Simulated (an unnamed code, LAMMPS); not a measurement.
# Amorphous Si0.7Ge0.3 (120 atoms) in motion

Wanted: a short trajectory of amorphous Si0.7Ge0.3 (120 atoms) with its pair distributions.

Method: Kohn-Sham DFT, PBE, PAW (set soft_2), plane waves, in the unnamed code.

## 1. The structure

The cell holds 120 atoms: 84 Si and 36 Ge. Its edges and angles: a = 13.770 Å, b = 13.770 Å, c = 13.770 Å, α = 90.0°, β = 90.0°, γ = 90.0°. 120 atoms (84 Si, 36 Ge) placed at random at 3.16 g/cm³, melted at 3500 K for 10 ps at fixed volume with the Tersoff potential (Tersoff, Phys. Rev. B 39, 5566 (1989)). Quenched from 3500 K to 700 K at 10 K/ps and fixed volume, held 5 ps, then minimised at fixed cell.

Limits known from the start: The quench rate of 10 K/ps is orders of magnitude faster than experiment, which tends to freeze in extra defects. The network of bonds at the start is that of the classical potential that made the cell. Sampling is at Γ alone, for a cell whose shortest periodic width is 14 Å.

## 2. Making the structure

A classical potential supplies the starting structure, since it reaches far longer times than DFT.

This step: classical MD, Tersoff potential (Tersoff, Phys. Rev. B 39, 5566 (1989)) (LAMMPS 22 Jul 2025 - Update 4).

The input, in.lmp:

```
# melt-quench of Si84Ge36
units metal
atom_style atomic
boundary p p p
region box block 0 13.7704 0 13.7704 0 13.7704
create_box 2 box
mass 1 28.0850   # Si
mass 2 72.6300   # Ge
create_atoms 1 random 84 413304 NULL overlap 2.01 maxtry 2000
create_atoms 2 random 36 413311 NULL overlap 2.01 maxtry 2000
pair_style tersoff
pair_coeff * * SiCGe.tersoff Si(D) Ge
neigh_modify delay 0 every 1 check yes
thermo_style custom step time temp pe press density
thermo_modify norm yes
timestep 0.001
thermo 100
min_style cg
minimize 1e-4 1e-4 200 2000
reset_timestep 0
velocity all create 3500 413305 mom yes dist gaussian
fix lim all nve/limit 0.05
fix lan all langevin 3500 3500 0.1 413306 zero yes
thermo 500
run 1000 post no
unfix lim
unfix lan
thermo 1666
fix md all nvt temp 3500 3500 0.1
run 10000 post no
unfix md
thermo 28000
fix md all nvt temp 3500 700 0.1
run 280000 post no
unfix md
thermo 2500
fix md all nvt temp 700 700 0.1
run 5000 post no
unfix md
thermo 100
min_style cg
minimize 0 1e-3 2000 20000
write_dump all custom glass.dump id type xs ys zs modify sort id
```

Started as:

```bash
> lmp -in in.lmp -log none -nocite
```

Numbers of over 12 decimals in the logs are rounded to 6 here.

Log:

```text
LAMMPS (22 Jul 2025 - Update 4)
Created orthogonal box = (0 0 0) to (13.7704 13.7704 13.7704)
Created 84 atoms
Created 36 atoms
   Step          Time           Temp          PotEng         Press         Density
         0   0              0             -2.2179319      66762.082      3.1630019
        36   0.036          0             -3.4428148      18451.557      3.1630019
Minimization stats:
  Stopping criterion = energy tolerance
  Energy initial, next-to-last, final =
     -2.21793193602394  -3.44269067008989  -3.44281475390367
  Force two-norm initial, final = 89.920569 3.6033346
[... 33 lines left out ...]
    295000   295            686.77253     -4.0516522     -8690.7962      3.1630019
    296000   296            695.62403     -4.0315141     -8391.5612      3.1630019
   Step          Time           Temp          PotEng         Press         Density
    296000   296            695.62403     -4.0315141     -8391.5612      3.1630019
    296082   296.082        695.62403     -4.1322778     -12944.759      3.1630019
Minimization stats:
  Stopping criterion = force tolerance
  Energy initial, next-to-last, final =
     -4.03151407200836  -4.13227777928767  -4.13227777937904
  Force two-norm initial, final = 18.093076 0.00047857704
  Iterations, force evaluations = 82 283
```

## 3. Single point at the start

A single point comes first, to see the forces before anything moves.

The input, input.yaml:

```yaml
crystal:
  lattice:
    - [13.7704, 0.0, 0.0]
    - [0.0, 13.7704, 0.0]
    - [0.0, 0.0, 13.7704]
  atoms:
    - { symbol: Si, position: [0.67576, 0.75986, 0.59101] }
    - { symbol: Si, position: [0.89891, 0.45568, 0.98957] }
    - { symbol: Si, position: [0.93853, 0.36116, 0.64762] }
    - { symbol: Si, position: [0.89165, 0.42953, 0.16419] }
    - { symbol: Si, position: [0.91131, 0.66103, 0.72598] }
    - { symbol: Si, position: [0.89242, 0.97637, 0.49783] }
    - { symbol: Si, position: [0.11113, 0.8167, 0.56214] }
    - { symbol: Si, position: [0.33663, 0.99012, 0.64322] }
    - { symbol: Si, position: [0.81891, 0.88286, 0.90369] }
    - { symbol: Si, position: [0.32969, 0.92294, 0.17006] }
    - { symbol: Si, position: [0.70796, 0.75038, 0.40929] }
    - { symbol: Si, position: [0.48698, 0.60474, 0.50151] }
    - { symbol: Si, position: [0.64286, 0.39713, 0.15041] }
    - { symbol: Si, position: [0.46674, 0.68764, 0.23697] }
    - { symbol: Si, position: [0.23796, 0.30405, 0.15488] }
    - { symbol: Si, position: [0.0899, 0.9269, 0.88137] }
    - { symbol: Si, position: [0.44512, 0.41405, 0.95217] }
    - { symbol: Si, position: [0.75101, 0.92253, 0.40814] }
    - { symbol: Si, position: [0.74882, 0.48944, 0.2454] }
    - { symbol: Si, position: [0.62447, 0.8916, 0.13603] }
    - { symbol: Si, position: [0.16365, 0.45559, 0.14714] }
    - { symbol: Si, position: [0.86388, 0.5252, 0.4668] }
    - { symbol: Si, position: [0.25293, 0.07427, 0.37358] }
    - { symbol: Si, position: [0.87723, 0.69049, 0.42007] }
    - { symbol: Si, position: [0.48788, 0.95391, 0.23059] }
    - { symbol: Si, position: [0.10549, 0.66086, 0.98015] }
    - { symbol: Si, position: [0.92174, 0.04885, 0.66098] }
    - { symbol: Si, position: [0.14674, 0.25338, 0.53451] }
    - { symbol: Si, position: [0.13176, 0.09132, 0.4886] }
    - { symbol: Si, position: [0.28804, 0.04811, 0.05819] }
    - { symbol: Si, position: [0.07977, 0.80599, 0.21171] }
    - { symbol: Si, position: [0.9093, 0.22459, 0.38101] }
    - { symbol: Si, position: [0.18835, 0.7102, 0.12176] }
    - { symbol: Si, position: [0.99689, 0.3207, 0.49116] }
    - { symbol: Si, position: [0.55445, 0.8428, 0.83472] }
    - { symbol: Si, position: [0.3293, 0.53454, 0.9103] }
    - { symbol: Si, position: [0.00943, 0.14665, 0.14058] }
    - { symbol: Si, position: [0.98635, 0.07442, 0.4007] }
    - { symbol: Si, position: [0.58951, 0.4605, 0.50962] }
    - { symbol: Si, position: [0.88864, 0.7181, 0.1552] }
    - { symbol: Si, position: [0.93072, 0.13191, 0.98276] }
    - { symbol: Si, position: [0.36658, 0.37093, 0.69213] }
    - { symbol: Si, position: [0.52512, 0.73838, 0.39349] }
    - { symbol: Si, position: [0.62123, 0.98639, 0.50148] }
    - { symbol: Si, position: [0.3316, 0.5382, 0.73481] }
    - { symbol: Si, position: [0.40388, 0.53118, 0.26831] }
    - { symbol: Si, position: [0.64109, 0.15917, 0.51585] }
    - { symbol: Si, position: [0.61134, 0.6395, 0.70011] }
    - { symbol: Si, position: [0.47124, 0.15369, 0.87745] }
    - { symbol: Si, position: [0.33492, 0.07725, 0.79686] }
    - { symbol: Si, position: [0.94646, 0.81596, 0.51728] }
    - { symbol: Si, position: [0.94944, 0.95728, 0.98288] }
    - { symbol: Si, position: [0.48312, 0.20535, 0.47755] }
    - { symbol: Si, position: [0.24581, 0.5813, 0.2232] }
    - { symbol: Si, position: [0.16893, 0.97206, 0.60615] }
    - { symbol: Si, position: [0.4121, 0.83024, 0.66728] }
    - { symbol: Si, position: [0.36318, 0.50641, 0.43289] }
    - { symbol: Si, position: [0.69643, 0.13551, 0.2408] }
    - { symbol: Si, position: [0.07865, 0.22421, 0.9338] }
    - { symbol: Si, position: [0.02009, 0.46827, 0.4144] }
    - { symbol: Si, position: [0.7459, 0.25504, 0.13312] }
    - { symbol: Si, position: [0.48468, 0.38813, 0.21546] }
    - { symbol: Si, position: [0.02439, 0.49456, 0.24274] }
    - { symbol: Si, position: [0.7671, 0.20289, 0.97044] }
    - { symbol: Si, position: [0.81876, 0.94206, 0.74389] }
    - { symbol: Si, position: [0.17028, 0.50223, 0.97985] }
    - { symbol: Si, position: [0.39314, 0.3218, 0.08515] }
    - { symbol: Si, position: [0.35346, 0.75769, 0.11983] }
    - { symbol: Si, position: [0.64817, 0.3442, 0.76278] }
    - { symbol: Si, position: [0.03214, 0.01475, 0.24868] }
    - { symbol: Si, position: [0.83138, 0.71212, 0.87387] }
    - { symbol: Si, position: [0.58171, 0.89806, 0.65791] }
    - { symbol: Si, position: [0.49099, 0.92787, 0.40166] }
    - { symbol: Si, position: [0.65732, 0.70018, 0.85271] }
    - { symbol: Si, position: [0.16642, 0.17455, 0.0755] }
    - { symbol: Si, position: [0.4427, 0.65189, 0.66244] }
    - { symbol: Si, position: [0.90458, 0.26356, 0.21048] }
    - { symbol: Si, position: [0.60582, 0.46229, 0.99678] }
    [... 36 atom lines left out ...]
    - { symbol: Ge, position: [0.19526, 0.9256, 0.28879] }
    - { symbol: Ge, position: [0.65395, 0.92484, 0.96138] }
    - { symbol: Ge, position: [0.74326, 0.66448, 0.242] }
    - { symbol: Ge, position: [0.57538, 0.63558, 0.98924] }
    - { symbol: Ge, position: [0.84902, 0.51274, 0.63977] }
    - { symbol: Ge, position: [0.08801, 0.70175, 0.69892] }
kpoints:
  mp_grid: { grid: [1, 1, 1] }
hamiltonian:
  xc: pbe
scf:
  occupations: { method: gaussian, width: 0.05 }
output:
  forces: true
```

Started as:

```bash
> dft run input.yaml --threads 4 --pin off --max-ram 15872MiB --backend cpu --events-out ev --progress --plain --runs-dir out
```

Log:

```text
Engine: dft, aarch64-unknown-linux-gnu
Pseudopotentials: kind: paw
Pseudopotential: Si, paw, valence charge 4, recommended cutoff 420 eV (normal), Si.paw
Pseudopotential: Ge, paw, valence charge 14, recommended cutoff 420 eV (normal), Ge.paw
[... 5 lines on functional and potentials left out ...]
Crystal: 120 atoms, lattice volume = 2611.197 Å³
Basis set: ecut = 420 eV, 50883 PW (Γ), exchange–correlation on 192×192×192 points (8 copies of the dense FFT grid, shifted against one another)
Bands: 540, of which v1, the nominal top of the filled ones, is band 420 counted from 1 (419 counted from 0)
Symmetry: 1 space group operations
Space group: P1 (ITA 1), of the structure as read, at distance tolerance 1.4e-4 Å
k-points: 1
[... 5 lines on functional and potentials left out ...]
Initial density: superposition of atomic densities (neutral atoms: chi_scale 0, normalization atom), corrected by the library's trained network
Initial wavefunctions: pseudopotential atomic-orbital guess
Functional: x = pbe(κ = 0.804, μ = 0.219515), c = pbe(β = 0.066725)
SCF iter   1: F=—  HF=-207998.822802 eV  |F-HF|=—  |Δ(HF+E_count)|=         —  Δρ=3.27e-3  dr2=1.21e0  ethr=1.77e-3  ⟨swp⟩=6.0  Hψ=2184  notcnv=0  defer=30
preconditioner: auto → LDOS  [metal: Δε(μ)=0.045 eV  Ē_g=7.589 eV  σ=0.050 eV  W_gap=0.48  n_scr=484 (ndim 8)  ℏωp=15.9 eV  f_vac=0.012  D(μ)=43.70/eV (n_scr^D=250)  β→1.0]
SCF iter   2: F=—  HF=-207998.733456 eV  |F-HF|=—  |Δ(HF+E_count)|=   8.93e-2  Δρ=1.87e-3  dr2=3.55e-1  ethr=1.44e-4  ⟨swp⟩=2.0  Hψ=740  notcnv=0  defer=112
SCF iter   3: F=—  HF=-207998.685457 eV  |F-HF|=—  |Δ(HF+E_count)|=   4.80e-2  Δρ=7.05e-4  dr2=5.65e-2  ethr=4.22e-5  ⟨swp⟩=2.0  Hψ=850  notcnv=0  defer=112
SCF iter   4: F=—  HF=-207998.678830 eV  |F-HF|=—  |Δ(HF+E_count)|=   6.63e-3  Δρ=3.19e-4  dr2=9.46e-3  ethr=6.73e-6  ⟨swp⟩=2.0  Hψ=844  notcnv=0  defer=58
automatic band count: iteration 4 solves 486 bands in place of 540: the levels show a gap, and the empty bands left out lie too high to hold charge; the band table lists the bands solved (type scf.n_extra_bands for more)
SCF iter   5: F=—  HF=-207998.677936 eV  |F-HF|=—  |Δ(HF+E_count)|=   8.94e-4  Δρ=1.69e-4  dr2=2.83e-3  ethr=1.13e-6  ⟨swp⟩=2.0  Hψ=750  notcnv=0  defer=58
SCF iter   6: F=—  HF=-207998.677573 eV  |F-HF|=—  |Δ(HF+E_count)|=   3.63e-4  Δρ=7.31e-5  dr2=4.31e-4  ethr=3.37e-7  ⟨swp⟩=2.0  Hψ=785  notcnv=0  defer=58
SCF iter   7: F=—  HF=-207998.677604 eV  |F-HF|=—  |Δ(HF+E_count)|=   3.13e-5  Δρ=3.37e-5  dr2=8.99e-5  ethr=5.13e-8  ⟨swp⟩=2.0  Hψ=715  notcnv=0  defer=58
SCF iter   8: F=—  HF=-207998.678057 eV  |F-HF|=—  |Δ(HF+E_count)|=   4.53e-4  Δρ=1.56e-5  dr2=2.07e-5  ethr=1.07e-8  ⟨swp⟩=2.0  Hψ=636  notcnv=0  defer=58
SCF iter   9: F=—  HF=-207998.678056 eV  |F-HF|=—  |Δ(HF+E_count)|=   1.26e-6  Δρ=7.29e-6  dr2=4.59e-6  ethr=2.46e-9  ⟨swp⟩=2.0  Hψ=710  notcnv=0  defer=58
SCF iter  10: F=—  HF=-207998.678056 eV  |F-HF|=—  |Δ(HF+E_count)|=   4.70e-7  Δρ=3.24e-6  dr2=8.84e-7  ethr=5.46e-10  ⟨swp⟩=2.0  Hψ=713  notcnv=0  defer=58
SCF iter  11: F=—  HF=-207998.678055 eV  |F-HF|=—  |Δ(HF+E_count)|=   7.27e-8  Δρ=1.52e-6  dr2=1.80e-7  ethr=1.05e-10  ⟨swp⟩=3.0  Hψ=719  notcnv=0  defer=58
SCF iter  12: F=-207998.678055 eV  HF=-207998.678055 eV  |F-HF|=3.25e-8  |Δ(HF+E_count)|=   1.06e-8  Δρ=7.04e-7  dr2=4.16e-8  ethr=1.19e-11  ⟨swp⟩=4.0  Hψ=1364  notcnv=0
SCF 1 converged in 12 iterations: F = -207998.678055 eV  dr2 = 4.16e-8
  greatest PAW one-centre occupation: 0.998 electrons in one spin orbital (limit 2), on the Ge atom at site 108 (counted from 0), in its partial waves of l = 2
SCF converged after 12 iterations
Free energy (F): -207998.678055 eV
Harris-Foulkes:  -207998.678055 eV  (|F-HF|=3.25e-8)
Internal energy: -207998.612483 eV  (E = F + TS)
E sigma→0 (E₀):  -207998.645269 eV
Entropy (-TS):   -0.065572 eV (-0.546 meV/atom)
Fermi energy:    6.659635 eV
--- Per-component energies (eV) ---
  E_band       = -5765.014229
  E_kinetic    = 7324.793172
  E_local      = -114940.126906  (includes V_loc(G=0)·N_el)
  E_nonlocal   = 17216.923504
  E_hartree    = 51139.766959
  E_xc         = -7324.063712
  E_vxc        = -6208.714282  (∫ρ·V_xc dr)
  E_paw        = -115761.233048  (= ΣΔE_a)
  E_vpaw       = -11437.436506  (= ΣTr[D̂ρ^β])
  E_aug_tail   = 0.011758  (compensation charges beyond the density's cutoff)
  E_ewald      = -45654.684211
  E_smearing   = -0.065572  (= −TS)
  E_closure    = 0.000000  (closes the sum)
  Σ components = -207998.678055   (vs F -207998.678055, Δ=0.00e0)
--- Forces (eV/Å), atoms counted from 1 ---
  atom   1  Si    -0.18134210    -0.04827939    -0.04864755
  atom   2  Si     0.05954607     0.12054709    -0.22559926
  atom   3  Si    -0.07615728    -0.09735721     0.06219290
  atom   4  Si    -0.03139695    -0.25107228     0.24099671
  atom   5  Si     0.02128568     0.12225392    -0.01258106
  atom   6  Si    -0.21992413    -0.58014260    -0.33985827
  atom   7  Si    -0.11091533    -0.04892772     0.11136505
  atom   8  Si    -0.10927665    -0.14652946     0.03570981
  atom   9  Si     0.27293504    -0.15651820    -0.13660169
  atom  10  Si     0.04435118    -0.13962430    -0.01123234
  atom  11  Si     0.53241419     0.35061136     0.16594937
  atom  12  Si     0.06387345     0.06182290    -0.06232023
  atom  13  Si    -0.23752814     0.33048637     0.05775038
  atom  14  Si    -0.27576331     0.27387244     0.43742448
[...]
atom 119  Ge     0.13723708     0.11745243     0.24768156
  atom 120  Ge    -0.28060283     0.11900927    -0.19170893
  max |Σ_I F_I| component: 2.86e-5 eV/Å
```

Run time: 38 s. Hardware: 4 threads of Arm Neoverse V2, shared host; peak memory 3.6 GiB; 2.4 min of CPU time.

Numbers from this run:

| Quantity | Value |
| --- | --- |
| free energy | -207998.6781 eV |
| free energy per atom | -1733.3223 eV/atom |
| SCF cycles | 12 |
| r.m.s. force component | 0.2084 eV/Å |
| longest force | 0.8245 eV/Å |
| Fermi energy | 6.66 eV |

The r.m.s. force component of 0.21 eV/Å sets the starting point.

Neighbours are counted within 2.83 Å (Si-Si), 2.93 Å (Si-Ge), 2.98 Å (Ge-Ge).

Length of the force by element and coordination:

```tsv
element	coordination	atoms	mean length of the force (eV/Å)	spread	least	most
Ge	all	36	0.306	0.137	0.0904	0.610
Ge	3	1	0.443	0	0.443	0.443
Ge	4	29	0.303	0.141	0.0904	0.610
Ge	5	6	0.297	0.114	0.149	0.501
Si	all	84	0.334	0.164	0.0938	0.825
Si	4	77	0.325	0.159	0.0938	0.825
Si	5	7	0.428	0.181	0.165	0.659
```

[end of part 1 of 3]

[Logs are printed without paths, hosts, clocks, repeated set-up lines and the standing remarks that a program may print on its own settings, such as how far it seeks lower states.]

[Hosts, paths, dates, database ids (printed as entryN), source tags and the programs' standing remarks are cut or masked in the printed files.]
